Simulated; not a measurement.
# The (001) face of WSi2 (12-atom slab): surface electronic structure, part 3 of 3

Wanted: the bands by layer, the work function or ionisation potential, and valence spectra of the (001) face of WSi2 (12-atom slab). Spin–orbit coupling is left out of the bands unless a step names it.

DFT, PBE, plane-wave PAW, scalar-relativistic; PAW set soft_1.

So far, work function, upper face (eV): step 2 (relaxing the atoms) 4.49; step 3 (layer-resolved bands, DOS and potential) 4.51.

### 4. Z+1 stand-in on atom 1

System of this step: Si31PW16. The cell holds 48 atoms: 1 P, 31 Si and 16 W. Cell: a = 6.428 Å, b = 6.428 Å, c = 30.333 Å, α = 90.0°, β = 90.0°, γ = 90.0°. It derives from Si2W. Regions: L1, 4 atoms (1 P and 3 Si); L2, 4 atoms (4 W); L3, 4 atoms (4 Si); mid, 8 atoms (8 Si); rest, 28 atoms (16 Si and 12 W). Vacuum lies along c.

An atom with a screened core hole acts much like the next element, so total energies with that element on different sites give core-level shifts. The cell is repeated 2×2×1 to part the stand-in from its images.

File input.yaml:

```yaml
crystal:
  lattice:
    - [6.4276, 0.0, 0.0]
    - [0.0, 6.4276, 0.0]
    - [0.0, 0.0, 30.33341494]
  atoms:
    - { symbol: P, position: [0.25, 0.25, 0.7358884801] }
    - { symbol: Si, position: [0.25, 0.75, 0.7358884801] }
    - { symbol: Si, position: [0.75, 0.25, 0.7358884801] }
    - { symbol: Si, position: [0.75, 0.75, 0.7358884801] }
    - { symbol: W, position: [0.5, 0.5, 0.6934747609] }
    - { symbol: W, position: [0.5, 1.0, 0.6934747609] }
    - { symbol: W, position: [1.0, 0.5, 0.6934747609] }
    - { symbol: W, position: [1.0, 1.0, 0.6934747609] }
    - { symbol: Si, position: [0.25, 0.25, 0.6514911655] }
    - { symbol: Si, position: [0.25, 0.75, 0.6514911655] }
    - { symbol: Si, position: [0.75, 0.25, 0.6514911655] }
    - { symbol: Si, position: [0.75, 0.75, 0.6514911655] }
    - { symbol: Si, position: [0.5, 0.5, 0.6084011331] }
    - { symbol: Si, position: [0.5, 1.0, 0.6084011331] }
    - { symbol: Si, position: [1.0, 0.5, 0.6084011331] }
    - { symbol: Si, position: [1.0, 1.0, 0.6084011331] }
    - { symbol: W, position: [0.25, 0.25, 0.564531969] }
    - { symbol: W, position: [0.25, 0.75, 0.564531969] }
    - { symbol: W, position: [0.75, 0.25, 0.564531969] }
    - { symbol: W, position: [0.75, 0.75, 0.564531969] }
    - { symbol: Si, position: [0.5, 0.5, 0.521863431] }
    - { symbol: Si, position: [0.5, 1.0, 0.521863431] }
    - { symbol: Si, position: [1.0, 0.5, 0.521863431] }
    - { symbol: Si, position: [1.0, 1.0, 0.521863431] }
    - { symbol: Si, position: [0.25, 0.25, 0.478136569] }
    - { symbol: Si, position: [0.25, 0.75, 0.478136569] }
    - { symbol: Si, position: [0.75, 0.25, 0.478136569] }
    - { symbol: Si, position: [0.75, 0.75, 0.478136569] }
    - { symbol: W, position: [0.5, 0.5, 0.435468031] }
    - { symbol: W, position: [0.5, 1.0, 0.435468031] }
    - { symbol: W, position: [1.0, 0.5, 0.435468031] }
    - { symbol: W, position: [1.0, 1.0, 0.435468031] }
    - { symbol: Si, position: [0.25, 0.25, 0.3915988669] }
    - { symbol: Si, position: [0.25, 0.75, 0.3915988669] }
    - { symbol: Si, position: [0.75, 0.25, 0.3915988669] }
    - { symbol: Si, position: [0.75, 0.75, 0.3915988669] }
    - { symbol: Si, position: [0.5, 0.5, 0.3485088345] }
    - { symbol: Si, position: [0.5, 1.0, 0.3485088345] }
    - { symbol: Si, position: [1.0, 0.5, 0.3485088345] }
    - { symbol: Si, position: [1.0, 1.0, 0.3485088345] }
    - { symbol: W, position: [0.25, 0.25, 0.3065252391] }
    - { symbol: W, position: [0.25, 0.75, 0.3065252391] }
    - { symbol: W, position: [0.75, 0.25, 0.3065252391] }
    - { symbol: W, position: [0.75, 0.75, 0.3065252391] }
    - { symbol: Si, position: [0.5, 0.5, 0.2641115199] }
    - { symbol: Si, position: [0.5, 1.0, 0.2641115199] }
    - { symbol: Si, position: [1.0, 0.5, 0.2641115199] }
    - { symbol: Si, position: [1.0, 1.0, 0.2641115199] }
kpoints:
  mp_grid: { grid: [6, 6, 1] }
scf:
  occupations: { method: fermi_dirac, width: 0.05 }
  n_extra_bands: 13
hamiltonian:
  xc: pbe
  pseudopotentials: { kind: paw, paw: { folder: soft_1 } }
output:
  forces: true
  write_potential: true
  volumetric_format: []
efield:
  axis: 3
  dipole_correction: true
```

Started as:

```console
$ dft run input.yaml --threads 4 --pin off --max-ram 14336MiB --backend cpu --events-out ev --progress --plain --runs-dir out
```

Numbers of over 12 decimals in the logs are rounded to 6 here.

The log of the run:

```text
[...]
Crystal: 48 atoms, lattice volume = 1253.196 Å³
Basis set: ecut = 420 eV, 24449 PW (Γ), exchange–correlation on 90×90×432 points (8 copies of the dense FFT grid, shifted against one another)
Bands: 190, of which v1, the nominal top of the filled ones, is band 177 counted from 1 (176 counted from 0)
Symmetry: 8 space group operations
[...]
k-points: 10 of 36
[...]
SCF iter   1: F=—  HF=-186652.721369 eV  |F-HF|=—  |Δ(HF+E_count)|=         —  Δρ=3.29e-2  dr2=8.21e1  ethr=3.10e-3  p=-0.000 e·Å  D=-1.43e-9 V/Å  ΔV_dip=0.00 eV  dr2_dipole=3.64e-1  V_vac-E_F(+/−)=7.16/7.16 eV  ⟨swp⟩=9.8  Hψ=11383  notcnv=0
efield: sawtooth ramp at fractional position 0.9500 (placed from the atoms, in the widest stretch of the axis that holds none; the zero of the levels goes with the place), width 0.1000; the density the first Hamiltonian is built on has a dipole p = -0.000 e·Å; the dipole correction subtracts the counter field D = -1.43e-9 V/Å, which shifts the + side's vacuum level by +0.00 eV against the − side's; the planar-averaged density in the ramp window peaks in size at 5.0e-7 e/Å³
[...]
SCF iter   2: F=—  HF=-186650.539453 eV  |F-HF|=—  |Δ(HF+E_count)|=    2.18e0  Δρ=2.51e-2  dr2=5.92e1  ethr=3.10e-3  p=-0.268 e·Å  D=-3.88e-2 V/Å  ΔV_dip=1.18 eV  dr2_dipole=7.17e0  V_vac-E_F(+/−)=3.30/2.13 eV  ⟨swp⟩=6.1  Hψ=5678  notcnv=0
[...]
SCF iter  12: F=-186644.399069 eV  HF=-186644.399069 eV  |F-HF|=6.69e-10  |Δ(HF+E_count)|=   2.85e-7  Δρ=9.13e-7  dr2=4.03e-8  ethr=2.83e-11  p=-0.011 e·Å  D=-1.52e-3 V/Å  ΔV_dip=0.05 eV  dr2_dipole=4.62e-9  V_vac-E_F(+/−)=4.56/4.52 eV  ⟨swp⟩=18.4  Hψ=18877  notcnv=0
SCF 1 converged in 12 iterations: F = -186644.399069 eV  dr2 = 4.03e-8
[...]
SCF converged after 12 iterations
Free energy (F): -186644.399069 eV
[...]
Internal energy: -186644.239414 eV  (E = F + TS)
E sigma→0 (E₀):  -186644.319242 eV
Entropy (-TS):   -0.159654 eV (-3.326 meV/atom)
Fermi energy:    6.371535 eV
Dipole field:    D = -0.001482 V/Å  (p = -0.010266 e·Å, saw-weighted, corrected)
Work function:   Φ+ = 4.5629 eV   Φ− = 4.5180 eV
Levels:          The Fermi level and band energies are counted from a zero that moves with the ramp; work functions are not
[...]
--- Forces (eV/Å), atoms counted from 1 ---
  atom   1  P     -0.00000000     0.00000000    -0.24687649
  atom   2  Si     0.00000000     0.00000000     0.06657731
  atom   3  Si    -0.00000000    -0.00000000     0.06657731
  atom   4  Si    -0.00000000     0.00000000    -0.04012152
  atom   5  W     -0.39395231    -0.39395231     0.18461009
  atom   6  W     -0.39395231     0.39395231     0.18461009
  atom   7  W      0.39395231    -0.39395231     0.18461009
  atom   8  W      0.39395231     0.39395231     0.18461009
  atom   9  Si    -0.00000000    -0.00000000    -0.17048228
  atom  10  Si    -0.00000000     0.00000000    -0.08104586
  atom  11  Si    -0.00000000    -0.00000000    -0.08104586
  atom  12  Si    -0.00000000     0.00000000    -0.20424474
  atom  13  Si    -0.00462241    -0.00462241    -0.08878222
  atom  14  Si    -0.00462241     0.00462241    -0.08878222
  atom  15  Si     0.00462241    -0.00462241    -0.08878222
  atom  16  Si     0.00462241     0.00462241    -0.08878222
  atom  17  W      0.00000000     0.00000000     0.22734538
  atom  18  W      0.00000000    -0.00000000     0.32146232
  atom  19  W      0.00000000     0.00000000     0.32146232
  atom  20  W      0.00000000    -0.00000000     0.26802143
  atom  21  Si    -0.00472186    -0.00472186     0.05889739
  atom  22  Si    -0.00472186     0.00472186     0.05889739
  atom  23  Si     0.00472186    -0.00472186     0.05889739
  atom  24  Si     0.00472186     0.00472186     0.05889739
  atom  25  Si    -0.00000000    -0.00000000    -0.06962437
  atom  26  Si    -0.00000000     0.00000000    -0.08472040
  atom  27  Si    -0.00000000    -0.00000000    -0.08472040
  atom  28  Si    -0.00000000     0.00000000    -0.07005142
  atom  29  W      0.00040144     0.00040144    -0.23125855
  atom  30  W      0.00040144    -0.00040144    -0.23125855
  atom  31  W     -0.00040144     0.00040144    -0.23125855
  atom  32  W     -0.00040144    -0.00040144    -0.23125855
  atom  33  Si     0.00000000     0.00000000     0.04275674
  atom  34  Si     0.00000000    -0.00000000     0.04253057
  atom  35  Si     0.00000000    -0.00000000     0.04253057
  atom  36  Si     0.00000000     0.00000000     0.04074146
  atom  37  Si    -0.00008957    -0.00008957     0.00743358
  atom  38  Si    -0.00008957     0.00008957     0.00743358
  atom  39  Si     0.00008957    -0.00008957     0.00743358
  atom  40  Si     0.00008957     0.00008957     0.00743358
  atom  41  W     -0.00000000    -0.00000000    -0.00847088
  atom  42  W     -0.00000000     0.00000000    -0.00867563
  atom  43  W     -0.00000000     0.00000000    -0.00867563
  atom  44  W     -0.00000000     0.00000000    -0.01132820
  atom  45  Si     0.00010296     0.00010296     0.00161432
  atom  46  Si     0.00010296    -0.00010296     0.00161432
  atom  47  Si    -0.00010296     0.00010296     0.00161432
  atom  48  Si    -0.00010296    -0.00010296     0.00161432
  max |Σ_I F_I| component: 1.98e-5 eV/Å
--- Band table (eV; the first three rows and the last of 10) ---
  k-point 0: bands = [... 173 lower, 6.2217, 6.2594, 6.2594, 6.6236, 6.6260, 6.6260, 6.6319, 7.0104, ... 9 higher]
  k-point 1: bands = [... 173 lower, 6.2677, 6.2695, 6.3163, 6.3510, 6.5384, 6.5926, 6.6792, 6.7214, ... 9 higher]
  k-point 2: bands = [... 173 lower, 6.1484, 6.1591, 6.3127, 6.3462, 6.3610, 6.5011, 6.6162, 6.7374, ... 9 higher]
  k-point 9: bands = [... 173 lower, 5.9703, 5.9834, 5.9834, 6.5516, 6.8180, 6.8180, 7.1048, 7.1257, ... 9 higher]
```

It took 5.6 min on 4 threads of AMD EPYC (Zen 3), shared host; peak memory 5.2 GiB.

Numbers from this step:

```
free energy             : -186644.3991 eV
energy at zero smearing : -186644.3192 eV
smearing term TS        : 0.1597 eV
Fermi energy            : 6.372 eV
symmetry operations     : 8
```

### 5. Z+1 stand-in on atom 9

System of this step: Si31PW16. The cell holds 48 atoms: 31 Si, 16 W and 1 P. Cell: a = 6.428 Å, b = 6.428 Å, c = 30.333 Å, α = 90.0°, β = 90.0°, γ = 90.0°. It derives from Si2W. Regions: L1, 4 atoms (4 Si); L2, 4 atoms (4 W); L3, 4 atoms (1 P and 3 Si); mid, 8 atoms (8 Si); rest, 28 atoms (16 Si and 12 W). Vacuum lies along c.

The same swap on atom 9.

input.yaml, as its differences from that of step 4:

```diff
@@ -6,3 +6,3 @@
   atoms:
-    - { symbol: P, position: [0.25, 0.25, 0.7358884801] }
+    - { symbol: Si, position: [0.25, 0.25, 0.7358884801] }
     - { symbol: Si, position: [0.25, 0.75, 0.7358884801] }
@@ -14,3 +14,3 @@
     - { symbol: W, position: [1.0, 1.0, 0.6934747609] }
-    - { symbol: Si, position: [0.25, 0.25, 0.6514911655] }
+    - { symbol: P, position: [0.25, 0.25, 0.6514911655] }
     - { symbol: Si, position: [0.25, 0.75, 0.6514911655] }
```

The log of the run:

```text
[...]
Crystal: 48 atoms, lattice volume = 1253.196 Å³
Basis set: ecut = 420 eV, 24449 PW (Γ), exchange–correlation on 90×90×432 points (8 copies of the dense FFT grid, shifted against one another)
Bands: 190, of which v1, the nominal top of the filled ones, is band 177 counted from 1 (176 counted from 0)
Symmetry: 8 space group operations
[...]
k-point 0: bands = [... 173 lower, 6.2140, 6.2944, 6.2944, 6.5876, 6.6131, 6.6865, 6.6865, 6.8696, ... 9 higher]
  k-point 1: bands = [... 173 lower, 6.3038, 6.3164, 6.3436, 6.3919, 6.5256, 6.6249, 6.6739, 6.7358, ... 9 higher]
  k-point 2: bands = [... 173 lower, 6.1558, 6.1979, 6.3052, 6.3678, 6.3860, 6.5400, 6.7143, 6.7190, ... 9 higher]
  k-point 9: bands = [... 173 lower, 5.9852, 5.9896, 5.9896, 6.8824, 6.8824, 7.0236, 7.1154, 7.1561, ... 9 higher]
[key lines of the parts left out:]
SCF converged after 12 iterations
Free energy (F): -186643.498069 eV
Fermi energy:    6.414995 eV
Dipole field:    D = 0.000666 V/Å  (p = 0.004613 e·Å, saw-weighted, corrected)
Work function:   Φ+ = 4.4966 eV   Φ− = 4.5168 eV
```

It took 5.2 min on 4 threads; peak memory 5.2 GiB.

Numbers from this step:

* free energy: -186643.4981 eV
* energy at zero smearing: -186643.4224 eV
* smearing term TS: 0.1513 eV
* Fermi energy: 6.415 eV

### 6. Z+1 stand-in on atom 21

System of this step: Si31PW16. The cell holds 48 atoms: 31 Si, 16 W and 1 P. Its edges and angles: a = 6.428 Å, b = 6.428 Å, c = 30.333 Å, α = 90.0°, β = 90.0°, γ = 90.0°. It derives from Si2W. Regions: L1, 4 atoms (4 Si); L2, 4 atoms (4 W); L3, 4 atoms (4 Si); mid, 8 atoms (1 P and 7 Si); rest, 28 atoms (16 Si and 12 W). Vacuum lies along c.

The same swap on atom 21.

input.yaml, as its differences from that of step 5:

```diff
@@ -14,3 +14,3 @@
     - { symbol: W, position: [1.0, 1.0, 0.6934747609] }
-    - { symbol: P, position: [0.25, 0.25, 0.6514911655] }
+    - { symbol: Si, position: [0.25, 0.25, 0.6514911655] }
     - { symbol: Si, position: [0.25, 0.75, 0.6514911655] }
@@ -26,3 +26,3 @@
     - { symbol: W, position: [0.75, 0.75, 0.564531969] }
-    - { symbol: Si, position: [0.5, 0.5, 0.521863431] }
+    - { symbol: P, position: [0.5, 0.5, 0.521863431] }
     - { symbol: Si, position: [0.5, 1.0, 0.521863431] }
```

The log of the run:

```text
[...]
Crystal: 48 atoms, lattice volume = 1253.196 Å³
Basis set: ecut = 420 eV, 24449 PW (Γ), exchange–correlation on 90×90×432 points (8 copies of the dense FFT grid, shifted against one another)
Bands: 190, of which v1, the nominal top of the filled ones, is band 177 counted from 1 (176 counted from 0)
Symmetry: 8 space group operations
[...]
k-point 0: bands = [... 173 lower, 6.2795, 6.2868, 6.2882, 6.4652, 6.6282, 6.6420, 6.6420, 7.1022, ... 9 higher]
  k-point 1: bands = [... 173 lower, 6.3015, 6.3084, 6.3782, 6.3901, 6.5622, 6.5973, 6.6199, 6.6304, ... 9 higher]
  k-point 2: bands = [... 173 lower, 6.1963, 6.2004, 6.3312, 6.3421, 6.3815, 6.6304, 6.6508, 6.7561, ... 9 higher]
  k-point 9: bands = [... 173 lower, 5.9827, 5.9869, 5.9869, 7.0825, 7.0825, 7.1247, 7.1522, 7.1556, ... 9 higher]
[key lines of the parts left out:]
SCF converged after 12 iterations
Free energy (F): -186643.481711 eV
Fermi energy:    6.422534 eV
Dipole field:    D = -0.000326 V/Å  (p = -0.002256 e·Å, saw-weighted, corrected)
Work function:   Φ+ = 4.5245 eV   Φ− = 4.5146 eV
```

Elapsed: 5.1 min, on 4 threads; peak memory 5.2 GiB.

This step gave:

```
free energy             : -186643.4817 eV
energy at zero smearing : -186643.4128 eV
smearing term TS        : 0.1378 eV
Fermi energy            : 6.423 eV
```

### 7. Shifts from the Z+1 runs

An atom with a screened core hole acts like the next element, so the difference of two such total energies is the shift between the two sites; positive is more bound. Shifts count from the last listed atom of each element.

| atom | region | replaced by | shell meant | free energy (eV) | shift (eV) |
| --- | --- | --- | --- | --- | --- |
| Si1 | layer 1 | P | 2p | -186644.399 | -0.92 |
| Si9 | layer 3 | P | 2p | -186643.498 | -0.02 |
| Si21 | middle | P | 2p | -186643.482 | +0.00 |

The stand-in's nearest image is 6.4 Å away. The method gives no absolute levels and the same shift for every shell of an atom.

### 8. What came out

| Item | Value |
| --- | --- |
| work function | 4.51 eV |
| states held at the top | 0.72 eV at Γ (43 % on each face); 0.85 eV at Γ (45 % on each face); -2.00 eV at X (49 % on each face) |
| Si core shifts among the listed atoms, from the last listed one | -0.92 to +0.00 eV |

**Reading.** The Fermi level of the (001) face of WSi2 (12-atom slab) lies 4.51 eV below the vacuum. 3 levels of weight over 0.3 between −3.0 and 3.0 eV at the labelled points keep to the outer layers (over 36 % in the top region, under 6 % in the middle), as surface states do; of these the nearest to the zero is at 0.72 eV (Γ), an empty state that only inverse or two-photon photoemission would see. Core shifts by the Z+1 route: Si -0.92 to +0.00 eV. Among the sites run, the most bound Si 2p level is that of Si21 (middle), bonded to 5 Si and 5 W; the least bound, 0.92 eV shallower, that of Si1 (layer 1), bonded to 4 W and 1 Si. At 21.2 eV the valence spectrum has its highest listed peaks within 10.8 eV at 0.3 eV (W 5d), 2.2 eV (W 5d) and 4.3 eV (W 5d). At 1486.7 eV the valence spectrum has its highest listed peaks within 13 eV at 0.3 eV (W 5d), 2.2 eV (W 5d) and 4.3 eV (W 5d). The shell named is the one with most of the intensity, cross sections included, not always the one with most states there. Spin–orbit coupling is left out, which matters for the heavy atoms here.

[Logs are printed without paths, hosts, clocks, repeated set-up lines and the standing remarks that a program may print on its own settings, such as how far it seeks lower states.]

[Hosts, paths, dates, database ids (printed as entryN), source tags and the programs' standing remarks are cut or masked in the printed files.]

[Maps of the electrostatic potential energy from the program leave out the sawtooth potential of an applied field or a dipole correction, so their vacuum need not be flat; work functions include it.]
